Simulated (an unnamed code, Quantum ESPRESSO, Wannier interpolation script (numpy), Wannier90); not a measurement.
# Turning the moments of FeO, part 2 of 2

The moments of FeO are set along different axes. Does the Hall vector follow them, and does its size change?

unnamed code; PBEsol, plane waves, spinors with spin–orbit coupling; Wannier interpolation.

So far. Step 4 (Sums over the zone): On the meshes from coarse to fine the spin Hall component z:xy at 300 K reads -80, -86 and -83 (hbar/e) S/cm. The last step changes it by about 4 %. Step 5 (The state with spin–orbit coupling, the unnamed code): The run ends ferromagnetic, in the typed pattern.

The database entry behind the starting cell differs from later determinations by our own check (inexact against later determinations), so it need not match the best structure at ambient conditions.

### Step 6. The Wannier set

Level of this step: PBEsol plane-wave DFT on spinors with spin-orbit coupling, norm-conserving fully relativistic potentials; Wannier functions (unnamed code).

The Wannier step is made anew for this run.

Trial orbitals: Fe 4s, Fe 3d, O 2s and O 2p (20 spinor functions). The windows are counted from the Fermi energy of the run before: outer to 13.5 eV above it, frozen to 0.3 eV.

input.yaml reads:

```yaml
crystal:
  lattice:
    - [0.0, 2.1554, 2.1554]
    - [2.1554, 0.0, 2.1554]
    - [2.1554, 2.1554, 0.0]
  atoms:
    - { symbol: Fe, position: [0.0, 0.0, 0.0], spin: 4.0, spin_axis: [0.57735027, 0.57735027, 0.57735027] }
    - { symbol: O, position: [0.5, 0.5, 0.5] }
kpoints:
  mp_grid: { grid: [8, 8, 8] }
scf:
  occupations: { method: fermi_dirac, width: 0.05 }
  n_extra_bands: 8
  max_iter: 120
hamiltonian:
  xc: pbesol
  pseudopotentials: { kind: nc_fr }
magnetization:
  noncollinear: true
  spin_orbit: true
basis:
  ecutwfc: 980.0
checkpoint:
  read: ck
  post_process_only: true
output:
  wannier:
    kmesh: [6, 6, 6]
    projections:
      - { species: Fe, l: s, shell: 4 }
      - { species: Fe, l: d, shell: 3 }
      - { species: O, l: s, shell: 2 }
      - { species: O, l: p, shell: 2 }
    seedname: w
    disentanglement:
      window: [-6.36, 28.04]
      frozen_window: [-6.36, 14.86]
      conv_tol: 1.0e-07
      mix: 1.0
    minimise: true
    conv_tol: 1.0e-05
    max_iter: 1500
    write_tb: true
    ahc: { kmesh: [18, 18, 18], sigma_tolerance_s_per_cm: 50.0 }
```

Command:

```sh
> dft run input.yaml --threads 2 --pin off --max-ram 6144MiB --backend cpu --events-out ev --progress --plain --runs-dir out
```

Numbers of over 12 decimals in the logs are rounded to 6 here.

What it wrote:

```text
[...]
Crystal: 2 atoms, lattice volume = 20.027 Å³
Basis set: ecut = 980 eV, 1411 PW (Γ)
Bands: 30, of which v1, the nominal top of the filled ones, is band 22 counted from 1 (21 counted from 0)
Symmetry: 6 space group operations + 6 with time reversal
[...]
k-points: 65 of 512 (time reversal used)
Projection manifold: j_resolved (fully-relativistic pseudo-atomic orbitals)
[...]
WARN: <dir> 140 periodic images of 134 elements of H(R) lie 4.88e-4 to 1.95e-3 Å beyond their element's nearest image, near the 9.77e-4 Å window within which an element is shared among its images; whether they share it moves the interpolated H(k) by 1.3e-3 eV (Frobenius norm, root mean square over the Brillouin zone); at the model's own mesh points H(k) does not change
[key lines of the parts left out:]
Magnetization: |M| = 3.9999 μB,  M = (+2.3093, +2.3093, +2.3093) μB
Free energy (F): -3854.874758 eV
Fermi energy:    14.567318 eV
```

It took 25 s on 2 threads of Intel Xeon 6975P-C (Granite Rapids), shared host; peak memory 0.75 GiB; 47 s of CPU time.

Numbers from this step:

```yaml
gauge_invariant_spread: 12.72 Å²
total_spread: 13.99 Å²
line_searches_of_the_spread: 54
subspace_iterations: 22
mean_miss_of_frozen_states_between_mesh_points: 6.94e-4 eV
```

The run warns that some states missed the solver's threshold; the test on the path below shows whether that reached the model.

### Step 7. Interpolation on dense meshes

The script again builds its own model from the overlaps and sums it.

berry.in reads:

```
seed = w
model = projections
fermi_energy = 14.56732
temperature = 300
threads = 2
electrons = 14
moments = 2.006 2.006 2.006  0.426 0.426 0.426
meshes = 42 42 42  84 84 84  126 126 126
reduce_mesh = true
outer_window = -6.36 27.64
frozen_window = -6.36 15.11
subspace_iterations = 15
spread_steps = 150
start = atomic
broadening = 0.2
plane = -0.0 -0.5 -0.5  0 1 0  0 0 1
plane_points = 61
node_window = 0.2
node_mesh = 14
tight_binding_limit = true
bands_file = bands.tsv
path = 0 0 0  0.5 0 0.5  0.625 0.25 0.625  0.375 0.375 0.75  0 0 0  0.5 0.5 0.5
check_window = 0.54
```

Command:

```sh
> python berry.py berry.in
```

What it wrote:

```text
Wannier interpolation of Berry-phase quantities

 bands 34, functions 20, k-points 216 (6 6 6), neighbours 8
 states in the outer window: 20 to 25; frozen: 14 to 19
 subspace: Omega_I = 12.7856 A^2 after 15 iterations; least singular value of the projections 4.08e-01; spread descent 17 steps; share on the trial orbitals 0.9934
 total spread 14.8781 A^2
   n      centre (A)                     spread (A^2)
   1    0.0000    0.0000    0.0000     1.9521
   2    0.0000    0.0000    0.0000     2.0078
   3    0.0000    0.0000    0.0000     0.4570
   4    0.0000    0.0000    0.0000     0.4757
   5    0.0000    0.0000    0.0000     0.5442
   6    0.0000    0.0000    0.0000     0.6253
[...]
sums are averaged over 12 operations of the point group (6 with time reversal)
 Fermi level of the model for 14 electrons at 300 K: 14.5585 eV (-9 meV from the typed one)

 bands on the path within 0.54 eV of the Fermi level: miss against the run's own, r.m.s. 7.7 meV, largest 35 meV (273 levels)
 model ready after 14 s

 anomalous Hall conductivity at the Fermi level (S/cm)
   mesh            T = 0: yz          zx          xy    |  T: yz          zx          xy       seconds   points summed
   42   42   42        -70.8       -70.8       -70.8  |       -53.5       -53.5       -53.5      21.6     74088
   84   84   84        -50.4       -50.4       -50.4  |       -23.2       -23.2       -23.2      18.0     62208
  126  126  126        -22.7       -22.7       -22.7  |       -30.6       -30.6       -30.6      55.2    192456
 mesh 42 42 42: spin Hall z:xy x:yz y:zx      -9.7      -9.7      -9.7; orbital    -280.4    -280.4    -280.4; Nernst   0.041   0.041   0.041
 mesh 84 84 84: spin Hall z:xy x:yz y:zx      -8.5      -8.5      -8.5; orbital    -274.0    -274.0    -274.0; Nernst   0.147   0.147   0.147
 mesh 126 126 126: spin Hall z:xy x:yz y:zx      -9.8      -9.8      -9.8; orbital    -277.3    -277.3    -277.3; Nernst   0.113   0.113   0.113
 without the off-diagonal position elements, mesh 84 84 84, at T:       -20.8       -20.8       -20.8
 largest part removed by the averaging on the shifted mesh 42 42 42 (noise of model and mesh): ahc 18, shc 3, ohc 14

 at the Fermi level, T = 300 K: states below 14.000, density of states 1.260 /eV a cell
 anomalous Nernst conductivity yz zx xy (A/(m K)):     0.113     0.113     0.113
 plasma energies xx yy zz (eV):    4.302    4.302    4.302
 spin moment of the model (muB):    2.312    2.312    2.312
 orbital moment about the atoms (muB):   0.0433   0.0433   0.0433
 spin Hall conductivity ((hbar/e) S/cm); rows current, columns field
   x         0.0      -23.0       23.0
            18.9       -7.7       -9.8
           -18.9        9.8        7.7
   y         7.7      -18.9        9.8
            23.0        0.0      -23.0
            -9.8       18.9       -7.7
   z        -7.7       -9.8       18.9
             9.8        7.7      -18.9
           -23.0       23.0        0.0
 orbital (atom-centred) Hall conductivity ((hbar/e) S/cm); rows current, columns field
   x         0.0        9.0       -9.0
            -0.4       25.5     -277.3
             0.4      277.3      -25.5
   y       -25.5        0.4      277.3
            -9.0        0.0        9.0
          -277.3       -0.4       25.5
   z        25.5     -277.3       -0.4
           277.3      -25.5        0.4
             9.0       -9.0        0.0
[...]
curvature map on 61 x 61 points: largest |Omega| x y z (A^2)      447.9      438.6      438.6

 touching points of neighbouring bands within 0.2 eV: 4 found (7 s; the search isn't exhaustive)
    k (fractional)              lower band  E-EF (eV)  Chern number
   0.0000  -0.0213   0.0000       18       0.170 line or unresolved
  -0.3431  -0.3431  -0.3431       14       0.143       -1
  -0.3537  -0.3537  -0.3537       15       0.197       +1
   0.3537   0.3537   0.3537       15       0.197       -1

 done after 130 s
```

It took 2.2 min on 2 threads; peak memory 0.36 GiB; 4.1 min of CPU time.

The model follows the run's bands within 0.54 eV of the Fermi energy to 7.7 meV r.m.s. and 35 meV at worst, inside the 50 and 400 meV that were set as limits.

On the meshes from coarse to fine the Hall conductivity along the spin axis at 300 K reads -93, -40 and -53 S/cm. The last step changes it by about 24 %, so the sum is not converged.

T = 300 K, mesh [126, 126, 126]; the frozen window ends at +0.5 eV, and values beyond are untested. The anomalous Hall conductivity, yz = zx = xy by shift of the Fermi energy, zero at the neutral filling:

```csv
shift of the Fermi energy (eV),"anomalous Hall conductivity, yz = zx = xy (S/cm)"
-1.50,-1.7
-1.40,-1.6
-1.30,-4.5
-1.20,-4
-1.10,-1.8
-1.00,-6.2
-0.90,-11.7
-0.80,-1.4
-0.65,16.7
-0.55,-5.4
-0.45,-31.9
-0.35,-47.4
-0.25,-41.8
-0.15,-28.6
-0.05,-23.7
0.00,-30.6
0.05,-37.7
0.15,-64.6
0.25,-212
0.35,-219
0.45,-229
0.55,-192
0.65,-173
0.80,18.1
0.90,51.9
1.00,38.4
1.10,38.5
1.20,47.4
1.30,36.2
1.40,18
1.50,13.4
```

### Step 8. Trends

```
                          run  Hall conductivity along the spin axis (S/cm)  miss along the path near the Fermi energy, r.m.s. (eV)  Hall vector (S/cm)
spin along (0.00, 0.00, 1.00)                                          -197                                                 0.00740        (0, 0, -197)
spin along (0.58, 0.58, 0.58)                                           -53                                                 0.00766     (-31, -31, -31)
```

### Step 9. Summary of results

```
Hall conductivity along the spin axis, spin along (0.00, 0.00, 1.00) : -197 S/cm
Hall conductivity along the spin axis, spin along (0.58, 0.58, 0.58) : -53 S/cm, in doubt
```

What this shows: The part along the spin axis is -197 and -53 S/cm for the axes in turn, a spread of 73 % of the largest, against a last mesh step of up to 13 S/cm. In doubt for spin along (0.58, 0.58, 0.58): the Hall value (not converged in the mesh). Some of the Wannier steps also ran the program's own minimisation, which isn't used in the sums. The free energies of the axes agree within 0.05 meV a cell, too close to name an easy axis. Only the intrinsic part is computed; wherever there are carriers, scattering adds side-jump and skew parts of either sign. The typed magnetic state was kept; it was not shown to be the lowest, and a real sample may order otherwise. Without a Hubbard U, semilocal functionals describe the d shells of such compounds poorly.

[Logs and program files are shortened in this print: banners, set-up blocks, solver, clock and traceback lines can be left out without a mark of their own.]

[Logs are printed without paths, hosts, clocks, repeated set-up lines and the standing remarks that a program may print on its own settings, such as how far it seeks lower states.]

[Hosts, paths, dates, database ids (printed as entryN), source tags and the programs' standing remarks are cut or masked in the printed files.]

[Where a cell is said to come from a database of computed structures, the database is the Materials Project.]

[Lattice constants of own cells that a recipe calls measured were typed without a cited source.]

[This study's Quantum ESPRESSO runs used version 7.5.]
